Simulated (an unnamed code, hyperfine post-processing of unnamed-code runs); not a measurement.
# Fermi-contact shifts in CsNiCl3

How far does Ni shift the 133Cs and 35Cl resonances of CsNiCl3 at 320 K?

Calculated with the unnamed code; DFT, PBEsol+U, plane-wave PAW, default files (PAW set soft_2), collinear spin, scalar-relativistic.

## 1. Starting point

It takes space group P6_3/mmc (No. 194, hexagonal). The conventional cell has a = 7.118 Å, b = 7.118 Å, c = 5.909 Å, α = 90.00°, β = 90.00°, γ = 120.00°. Nearest to Cs lie 12 Cl at 3.56 to 3.70 Å. Nearest to Ni lie 6 Cl at 2.40 Å. Nearest to Cl lie 2 Ni at 2.40 Å and 4 Cs at 3.56 to 3.70 Å. Farther neighbours and most contacts between anions are not listed.

The cell is an entry of the Crystallography Open Database; it need not be the form that is stable at ambient conditions. The atoms were relaxed beforehand at this level of theory at fixed cell, with all moments parallel.

## 2. Saturated spin state

With all Ni moments parallel, the spin density at each nucleus is that of the fully magnetised paramagnet. A Hubbard U holds the open shell closer to the ion than the plain functional does, which changes how much spin reaches the ligands.

File input.yaml:

```yaml
crystal:
  lattice:
    - [7.1185, 0.0, 0.0]
    - [-3.55925, 6.1648018368, 0.0]
    - [0.0, 0.0, 5.9085]
  atoms:
    - { symbol: Cs, position: [0.6666666667, 0.3333333333, 0.25] }
    - { symbol: Cs, position: [0.3333333333, 0.6666666667, 0.75] }
    - { symbol: Ni, position: [0.0, 0.0, 0.5], spin: 2.0 }
    - { symbol: Ni, position: [0.0, 0.0, 0.0], spin: 2.0 }
    - { symbol: Cl, position: [0.3064490934, 0.1532245467, 0.75] }
    - { symbol: Cl, position: [0.1532245467, 0.8467754533, 0.25] }
    - { symbol: Cl, position: [0.8467754533, 0.6935509066, 0.75] }
    - { symbol: Cl, position: [0.6935509066, 0.8467754533, 0.25] }
    - { symbol: Cl, position: [0.8467754533, 0.1532245467, 0.75] }
    - { symbol: Cl, position: [0.1532245467, 0.3064490934, 0.25] }
magnetization:
  spin_polarized: true
kpoints:
  mp_grid: { grid: [4, 4, 4] }
scf:
  lower_state_search: "off"
  occupations: { method: fermi_dirac, width: 0.02 }
hamiltonian:
  xc: pbesol
  hubbard: [{ species: Ni, l: d, u_eff: 5 }]
output:
  efg:
    contact_densities: true
    quadrupole_moments_barn: { Cs: -0.00343, Ni: 0.162, Cl: -0.08112 }
  forces: false
  write_density: true
  write_potential: true
  elf: true
  volumetric_format: npy
```

The run is started by

```bash
$ dft run input.yaml --threads 4 --pin off --max-ram 8192MiB --backend cpu --events-out ev --progress --plain --runs-dir out
```

Numbers of over 12 decimals in the logs are rounded to 6 here.

The program printed:

```text
[a pick of lines, long numbers rounded; other set-up, energy and force rows are left out]
Functional definition: PBEsol
Crystal: 10 atoms, lattice volume = 259.289 Å³
Basis set: ecut = 420 eV, 5017 PW (Γ)
Symmetry: 24 space group operations
Magnetic group: BNS 194.263 (UNI 1493), of the structure as read, at distance tolerance 6.4e-5 Å
k-points: 12 of 64
Functional: x = pbesol(κ = 0.804, μ = 0.123457), c = pbesol(β = 0.046)
SCF iter   1: F=—  HF=-29168.554464 eV  |F-HF|=—  |Δ(HF+E_count)|=         —  Δρ=1.75e-1 (↑3.47e-2 ↓1.75e-1)  dr2=1.04e2  dr2_m=1.27e1  M=2.203 μB ∫|m|=2.216 μB  β_m=0.30  ethr=3.10e-3  ⟨swp⟩=8.0  Hψ=6095  notcnv=0  defer=1
preconditioner: auto → Kerker (q_TF=auto, 2.312 Å⁻¹)  [metal: Δε(μ)=0.030 eV  Ē_g=11.175 eV  σ=0.020 eV  W_gap=0.33  n_scr=58 (ndim 8)  ℏωp=20.1 eV  f_vac=0.009  D(μ)=19.56/eV (n_scr^D=228)]
SCF iter   2: F=—  HF=-29155.481560 eV  |F-HF|=—  |Δ(HF+E_count)|=    1.31e1  Δρ=3.88e-2 (↑3.88e-2 ↓3.17e-2)  dr2=4.21e0  dr2_m=1.22e0  M=4.000 μB ∫|m|=4.108 μB  β_m=0.30  ethr=3.10e-3  ⟨swp⟩=3.9  Hψ=3811  notcnv=0  defer=84
preconditioner: auto → Resta (q_TF=auto, 2.312 Å⁻¹)  ε∞=4.7  [insulator: Δε(μ)=0.670 eV  Ē_g=10.384 eV  σ=0.020 eV  W_gap=1.00  n_scr=58 (ndim 8)  ℏωp=20.1 eV  f_vac=0.010  D(μ)=0.00/eV (n_scr^D=0)  ε∞_Penn≈4.7]
SCF iter   3: F=—  HF=-29155.080350 eV  |F-HF|=—  |Δ(HF+E_count)|=   4.01e-1  Δρ=2.69e-2 (↑1.55e-2 ↓2.69e-2)  dr2=2.11e0  dr2_m=7.52e-1  M=4.000 μB ∫|m|=4.089 μB  β_m=0.45  ethr=3.10e-3  ⟨swp⟩=3.0  Hψ=3020  notcnv=0  defer=103
SCF iter   4: F=—  HF=-29156.066468 eV  |F-HF|=—  |Δ(HF+E_count)|=   9.86e-1  Δρ=2.75e-2 (↑1.27e-2 ↓2.75e-2)  dr2=2.69e0  dr2_m=2.03e-1  M=4.000 μB ∫|m|=4.127 μB  β_m=0.42  ethr=2.20e-3  ⟨swp⟩=2.9  Hψ=2488  notcnv=0  defer=134
SCF iter   5: F=—  HF=-29156.306874 eV  |F-HF|=—  |Δ(HF+E_count)|=   2.40e-1  Δρ=1.68e-2 (↑2.36e-3 ↓1.68e-2)  dr2=8.91e-1  dr2_m=1.61e-1  M=4.000 μB ∫|m|=4.127 μB  β_m=0.71  ethr=2.20e-3  ⟨swp⟩=2.6  Hψ=2261  notcnv=0  defer=134
SCF iter   6: F=—  HF=-29156.364126 eV  |F-HF|=—  |Δ(HF+E_count)|=   5.73e-2  Δρ=1.24e-3 (↑8.97e-4 ↓1.24e-3)  dr2=1.51e-2  dr2_m=6.78e-4  M=4.000 μB ∫|m|=4.116 μB  β_m=0.77  ethr=9.28e-4  ⟨swp⟩=2.8  Hψ=2462  notcnv=0  defer=152
SCF iter   7: F=—  HF=-29156.364238 eV  |F-HF|=—  |Δ(HF+E_count)|=   1.12e-4  Δρ=1.21e-3 (↑4.50e-4 ↓1.21e-3)  dr2=5.40e-3  dr2_m=4.68e-4  M=4.000 μB ∫|m|=4.111 μB  β_m=0.89  ethr=1.58e-5  ⟨swp⟩=2.7  Hψ=2618  notcnv=0  defer=152
SCF iter   8: F=—  HF=-29156.364756 eV  |F-HF|=—  |Δ(HF+E_count)|=   5.18e-4  Δρ=1.90e-4 (↑1.11e-4 ↓1.90e-4)  dr2=2.93e-4  dr2_m=7.66e-6  M=4.000 μB ∫|m|=4.111 μB  β_m=0.94  ethr=5.63e-6  ⟨swp⟩=2.0  Hψ=2097  notcnv=0  defer=152
SCF iter   9: F=—  HF=-29156.364771 eV  |F-HF|=—  |Δ(HF+E_count)|=   1.49e-5  Δρ=6.50e-5 (↑2.62e-5 ↓6.50e-5)  dr2=1.82e-5  dr2_m=1.56e-6  M=4.000 μB ∫|m|=4.111 μB  β_m=0.97  ethr=3.05e-7  ⟨swp⟩=2.0  Hψ=2170  notcnv=0  defer=152
SCF iter  10: F=—  HF=-29156.364884 eV  |F-HF|=—  |Δ(HF+E_count)|=   1.13e-4  Δρ=1.50e-5 (↑5.05e-6 ↓1.50e-5)  dr2=1.10e-6  dr2_m=1.49e-7  M=4.000 μB ∫|m|=4.111 μB  β_m=0.99  ethr=1.89e-8  ⟨swp⟩=2.0  Hψ=2136  notcnv=0  defer=152
SCF iter  11: F=-29156.364885 eV  HF=-29156.364885 eV  |F-HF|=5.86e-8  |Δ(HF+E_count)|=   5.34e-7  Δρ=5.28e-6 (↑1.87e-6 ↓5.28e-6)  dr2=6.85e-8  dr2_m=1.63e-8  M=4.000 μB ∫|m|=4.111 μB  ethr=1.04e-10  ⟨swp⟩=12.2  Hψ=6919  notcnv=0
SCF 1 converged in 11 iterations: F = -29156.364885 eV  dr2 = 6.85e-8
SCF converged after 11 iterations
Magnetization: 4.0000 μB (50.0000 up, 46.0000 down)
Absolute magnetization: 4.1071 μB (∫|ρ↑−ρ↓|, with the PAW one-centre terms)
Per-site moments (μB) at R_I (Å): [(0.00423937, 1.469781), (0.00423937, 1.469781), (1.610443, 0.989223), (1.610443, 0.989223), (0.096206, 0.989223), (0.096206, 0.989223), (0.096206, 0.989223), (0.096206, 0.989223), (0.096206, 0.989223), (0.096206, 0.989223)]
Free energy (F): -29156.364885 eV
Fermi energy:    5.191008 eV
--- PAW observables at the nuclei: V_zz in 10²¹ V/m², potentials from the cell's mean, atoms counted from 1 ---
  atom   1  Cs V_zz =    +3.868904   η = 0.0000   by run symmetry: allowed   C_q = -0.3209 MHz
            electrostatic potential = -9373.996352 V   contact ρ = 1897982.398978 e/Å³   contact ρ_s (e/Å³): all electrons +0.160044, valence +0.147738
  atom   2  Cs V_zz =    +3.868904   η = 0.0000   by run symmetry: allowed   C_q = -0.3209 MHz
            electrostatic potential = -9373.996352 V   contact ρ = 1897982.398978 e/Å³   contact ρ_s (e/Å³): all electrons +0.160044, valence +0.147738
  atom   3  Ni V_zz =    +0.078357   η = 0.0000   by run symmetry: allowed   C_q = +0.3069 MHz
            electrostatic potential = -3563.127187 V   contact ρ = 130112.210616 e/Å³   contact ρ_s (e/Å³): all electrons -2.082211, valence +2.683858
  atom   4  Ni V_zz =    +0.078357   η = 0.0000   by run symmetry: allowed   C_q = +0.3069 MHz
            electrostatic potential = -3563.127187 V   contact ρ = 130112.210616 e/Å³   contact ρ_s (e/Å³): all electrons -2.082211, valence +2.683858
  atom   5  Cl V_zz =    -9.141764   η = 0.2877   by run symmetry: allowed   C_q = +17.9313 MHz
            electrostatic potential = -1775.351850 V   contact ρ = 24017.867146 e/Å³   contact ρ_s (e/Å³): all electrons +0.739487, valence +0.783259
  atom   6  Cl V_zz =    -9.141764   η = 0.2877   by run symmetry: allowed   C_q = +17.9313 MHz
            electrostatic potential = -1775.351850 V   contact ρ = 24017.867146 e/Å³   contact ρ_s (e/Å³): all electrons +0.739487, valence +0.783259
  atom   7  Cl V_zz =    -9.141764   η = 0.2877   by run symmetry: allowed   C_q = +17.9313 MHz
            electrostatic potential = -1775.351850 V   contact ρ = 24017.867146 e/Å³   contact ρ_s (e/Å³): all electrons +0.739487, valence +0.783259
  atom   8  Cl V_zz =    -9.141764   η = 0.2877   by run symmetry: allowed   C_q = +17.9313 MHz
            electrostatic potential = -1775.351850 V   contact ρ = 24017.867146 e/Å³   contact ρ_s (e/Å³): all electrons +0.739487, valence +0.783259
  atom   9  Cl V_zz =    -9.141764   η = 0.2877   by run symmetry: allowed   C_q = +17.9313 MHz
            electrostatic potential = -1775.351850 V   contact ρ = 24017.867146 e/Å³   contact ρ_s (e/Å³): all electrons +0.739487, valence +0.783259
  atom  10  Cl V_zz =    -9.141764   η = 0.2877   by run symmetry: allowed   C_q = +17.9313 MHz
            electrostatic potential = -1775.351850 V   contact ρ = 24017.867146 e/Å³   contact ρ_s (e/Å³): all electrons +0.739487, valence +0.783259
--- Band table (eV; the first three rows and the last of 24) ---
  k-point 0 ↑: bands = ["-99.5822", "-99.5814", "-60.1412", "-60.1264", "-60.0786", "-60.0786", "-60.0773", "-60.0773", "-15.3025", "-15.2716", "-10.3382", "-9.6344", "-9.5558", "-9.5558", "-9.4443", "-9.4443", "-2.4565", "-2.4565", "-2.3909", "-2.1513", "-2.1513", "-2.0942", "-1.5169", "-1.5128", "-1.5128", "-1.3958", "-1.3958", "-0.5468", "-0.4562", "-0.4562", "-0.0371", "-0.0371", "0.3833", "0.4355", "1.0590", "1.3133", "1.3133", "1.7310", "1.7310", "2.7214", "2.7214", "2.8714", "3.1460", "3.2499", "3.2499", "3.4740", "3.4740", "3.5701", "3.9576", "3.9576", "8.8189", "9.8625", "10.2160", "10.5490", "10.5490", "10.7294", "10.7357", "10.7357", "11.2100", "11.2100"]
  k-point 1 ↑: bands = ["-99.5821", "-99.5814", "-60.1391", "-60.1286", "-60.0785", "-60.0785", "-60.0775", "-60.0775", "-15.2967", "-15.2748", "-10.2507", "-9.7563", "-9.5383", "-9.5383", "-9.4593", "-9.4593", "-2.4246", "-2.4246", "-2.3095", "-2.2270", "-2.2270", "-2.1974", "-1.4839", "-1.4839", "-1.4396", "-1.4396", "-1.2495", "-0.4697", "-0.4516", "-0.4516", "-0.1639", "-0.1639", "-0.0891", "0.3941", "1.5264", "1.5264", "1.5825", "1.7369", "1.7369", "2.7045", "2.8308", "2.8308", "2.9635", "3.2937", "3.2937", "3.4559", "3.5354", "3.5354", "3.8318", "3.8318", "9.3939", "9.5149", "9.9964", "9.9964", "10.6045", "10.6045", "10.6950", "10.8096", "11.8837", "12.0990"]
  k-point 2 ↑: bands = ["-99.5817", "-99.5817", "-60.1339", "-60.1339", "-60.0780", "-60.0780", "-60.0780", "-60.0780", "-15.2845", "-15.2845", "-10.0203", "-10.0203", "-9.4975", "-9.4975", "-9.4975", "-9.4975", "-2.3447", "-2.3447", "-2.3447", "-2.3447", "-2.2580", "-2.2580", "-1.4707", "-1.4707", "-1.4707", "-1.4707", "-0.7405", "-0.7405", "-0.3618", "-0.3618", "-0.3618", "-0.3618", "0.0277", "0.0277", "1.7295", "1.7295", "1.7295", "1.7295", "2.1192", "2.1192", "3.1860", "3.1860", "3.1860", "3.1860", "3.1988", "3.1988", "3.6019", "3.6019", "3.6019", "3.6019", "9.7640", "9.7640", "10.1665", "10.1665", "10.1665", "10.1665", "10.7656", "10.7656", "11.8356", "11.8356"]
  k-point 11 ↓: bands = ["-97.5726", "-97.5726", "-58.1611", "-58.1611", "-58.1204", "-58.1204", "-58.1204", "-58.1204", "-15.2799", "-15.2799", "-9.8508", "-9.8508", "-9.3808", "-9.3808", "-9.2952", "-9.2952", "-2.2187", "-2.2187", "-2.1878", "-2.1878", "-2.1034", "-2.1034", "-0.1840", "-0.1840", "0.2627", "0.2627", "0.3569", "0.3569", "0.5748", "0.5748", "1.7062", "1.7062", "1.9033", "1.9033", "1.9785", "1.9785", "2.2985", "2.2985", "2.6283", "2.6283", "2.9824", "2.9824", "3.0263", "3.0263", "3.2709", "3.2709", "6.6116", "6.6116", "6.6835", "6.6835", "10.5521", "10.5521", "11.0705", "11.0705", "11.1860", "11.1860", "11.7105", "11.7105", "12.2787", "12.2787"]
Occupation matrices written to <dir>
```

Run time: 9.4 s. Hardware: 4 threads of Arm Neoverse V2, shared host; peak memory 0.98 GiB.

The cell holds 4.00 μB on 2 Ni, so S = 1.00. The contact field is B = (2μ₀/3) μB ρ_s, 7.769 T for 1 e/Å³, and A_iso = γB/(2πS) sums over all ions. The valence part leaves out the polarisation of the shells that the files keep in the core (H has none; for Li and Na most or all inner electrons count as valence):

| site | atom | atoms in cell | links to Ni | field (T) | valence part (T) | A_iso (MHz) |
| --- | --- | --- | --- | --- | --- | --- |
| Cs | 1 | 2 | 12 Ni through links of 89 to 92° (18) and 165° (6) | 1.24 | 1.15 | 6.99 |
| Cl | 5 | 6 | bonded to 2 Ni at 2.40 Å | 5.75 | 6.09 | 24.0 |

Spin density in the ab plane at fractional z = 0.250, with atoms of Cs and Cl within 0.2 Å of it.

Ten even steps from '0' (-0.004 e/Å³) to '9' (0.062 e/Å³), each cell a mean:
```
00254100000000154100
03872000000000396100
27733211001232395100
35245310012452352001
11133110012320110001
00111100011100000000
00010000011000000000
00000000000000000000
00001110000000000000
00012211000000000000
00134310000000000000
00145100000000000000
00121000000000000000
14553100000000000000
37973100000000000001
24421000000000000001
00000000000000000000
00000000000000000000
00011100000000011100
```
Columns run along a (7.1 Å), rows up along b (7.1 Å). Atoms in or near the plane, at fractional coordinates: Cs at (0.67, 0.33), Cl at (0.15, 0.85), Cl at (0.69, 0.85), Cl at (0.15, 0.31).

## 3. Reversing single moments

Above the ordering point the moments are not free: their couplings set the Weiss constant, which scales every shift. Reversing one ion measures these couplings, and shows at once how much of each shift that ion sends.

Changes to input.yaml since step 2:

```diff
@@ -8,4 +8,4 @@
     - { symbol: Cs, position: [0.3333333333, 0.6666666667, 0.75] }
-    - { symbol: Ni, position: [0.0, 0.0, 0.5], spin: 2.0 }
-    - { symbol: Ni, position: [0.0, 0.0, 0.0], spin: 2.0 }
+    - { symbol: Ni, position: [0.0, 0.0, 0.5], spin: -1.6 }
+    - { symbol: Ni, position: [0.0, 0.0, 0.0], spin: 1.6 }
     - { symbol: Cl, position: [0.3064490934, 0.1532245467, 0.75] }
@@ -31,5 +31 @@
   forces: false
-  write_density: true
-  write_potential: true
-  elf: true
-  volumetric_format: npy
```

The program printed:

```text
[a pick of lines, long numbers rounded; other set-up, energy and force rows are left out]
[...]
atom   1  Cs V_zz =    +3.887761   η = 0.0000   by run symmetry: allowed   C_q = -0.3224 MHz
[...]
atom   2  Cs V_zz =    +3.887761   η = 0.0000   by run symmetry: allowed   C_q = -0.3224 MHz
[...]
atom   3  Ni V_zz =    +0.561969   η = 0.0000   by run symmetry: allowed   C_q = +2.2013 MHz
[...]
atom   4  Ni V_zz =    +0.562001   η = 0.0000   by run symmetry: allowed   C_q = +2.2014 MHz
[...]
atom   5  Cl V_zz =    -9.144426   η = 0.4170   by run symmetry: allowed   C_q = +17.9365 MHz
[...]
atom   6  Cl V_zz =    -9.144426   η = 0.4170   by run symmetry: allowed   C_q = +17.9365 MHz
[...]
atom   7  Cl V_zz =    -9.144426   η = 0.4170   by run symmetry: allowed   C_q = +17.9365 MHz
[...]
atom   8  Cl V_zz =    -9.144426   η = 0.4170   by run symmetry: allowed   C_q = +17.9365 MHz
[...]
atom   9  Cl V_zz =    -9.144426   η = 0.4170   by run symmetry: allowed   C_q = +17.9365 MHz
[...]
atom  10  Cl V_zz =    -9.144426   η = 0.4170   by run symmetry: allowed   C_q = +17.9365 MHz
[...]
Occupation matrices written to <dir>
```

It took 11 s on 4 threads; peak memory 0.99 GiB.

The parallel state has -29156.3649 eV at zero smearing. Each flip reverses one ion with all its periodic images. It gives an energy and, by half the change of the contact field, the share of that set of ions in each shift at 320 K (ppm; atoms of one site can get unlike shares):

| atom reversed | energy (eV) | change (meV) | Cs | Cl |
| --- | --- | --- | --- | --- |
| Ni3 | -29156.3730 | -8.1 | 1740 | 8040 |

In mean-field theory Θ = ΔE (S + 1) / (6 S k_B): Θ = -31 K. Couplings between an ion and its own images are missing, but in this cell they lie beyond the nearest magnetic neighbours. Θ = 0 is used for the shifts.

## 4. Cost against result

Spin transfer to the ligands hangs on how far the functional delocalises the open shell, so other levels show how much the fields depend on it.

Contact fields (T) with all moments parallel; times on 4 threads of Arm Neoverse V2, shared host. B3LYP ran on a 3×3×3 mesh, against 4×4×4 for the first row. Each level takes the cutoff that its files ask for.

| level | moment (μB) | time | Cs | Cl |
| --- | --- | --- | --- | --- |
| PBEsol +U Ni 5 eV | 4.00 | 9.4 s | 1.24 | 5.75 |
| PBEsol +U Ni 4 eV | 4.00 | 9.1 s | 1.32 | 5.94 |
| r2SCAN | 4.00 | 22 s | 1.47 | 7.68 |
| B3LYP | 4.00 | 54 s | 1.29 | 6.62 |

## 5. Scaling to the paramagnet

The shift is δ = B · g μB (S + 1) / (3 k_B (T − Θ)) with g = 2; at 320 K and Θ = 0 K one tesla gives 2799 ppm. The anisotropy is a sum over point dipoles on the Ni ions, scaled alike; on atoms bound to Ni, spin in their own p shell adds an anisotropy that this leaves out.

| site | nucleus | δ_iso (ppm) | with the calculated Θ | reduced anisotropy (ppm) | asymmetry |
| --- | --- | --- | --- | --- | --- |
| Cs | 133Cs | 3480 | 3170 | -161 | 0.00 |
| Cl | 35Cl | 16100 | 14600 | -796 | 0.59 |

The reduced anisotropy is δ_zz − δ_iso, with zz the principal value farthest from δ_iso. The Weiss constant adds its own doubt: exchange couplings from semilocal functionals with a U can miss even their sign, and a Θ lower by 100 K would lower every shift by 24 %.

## 6. Outcome

```json
{
 "spin of Ni": "1.00",
 "Weiss constant, mean field (rough, not used)": "-31 K",
 "133Cs contact shift at 320 K, Θ = 0 K": "3480 ppm",
 "35Cl contact shift at 320 K, Θ = 0 K": "16100 ppm"
}
```

At 320 K the Ni moments shift 133Cs on Cs by 3480 ppm and 35Cl on Cl by 16100 ppm, scaled with a pure Curie law. No measured Weiss constant is at hand, and the one from single flips is too rough to scale with, so the shifts are given for a pure Curie law; each 30 K of Θ would move them by about 9 %. The calculated Θ of -31 K would multiply them by 0.91. Over the levels shown that keep the moment, the field at Cs runs from 1.24 T (PBEsol +U Ni 5 eV) to 1.47 T (r2SCAN). 2 further runs of this session (trial settings, or flips that did not finish) are not shown. All this holds only well above the ordering temperature and the strongest exchange, neither of which is computed. The orbital (chemical) shift and the pseudocontact shift from g anisotropy are not included. g = 2 is used; Ni²⁺ has g near 2.2, which would raise the shifts by about a tenth. For anions bound to the magnetic ion the point-dipole anisotropy lacks the spin in their own p orbitals, and their lines are broad and relax fast. The dipole sum is for a spherical crystallite; bulk susceptibility, which broadens real lines, and quadrupolar couplings are left out.

[Logs are printed without paths, hosts, clocks, repeated set-up lines and the standing remarks that a program may print on its own settings, such as how far it seeks lower states.]

[Hosts, paths, dates, database ids (printed as entryN), source tags and the programs' standing remarks are cut or masked in the printed files.]
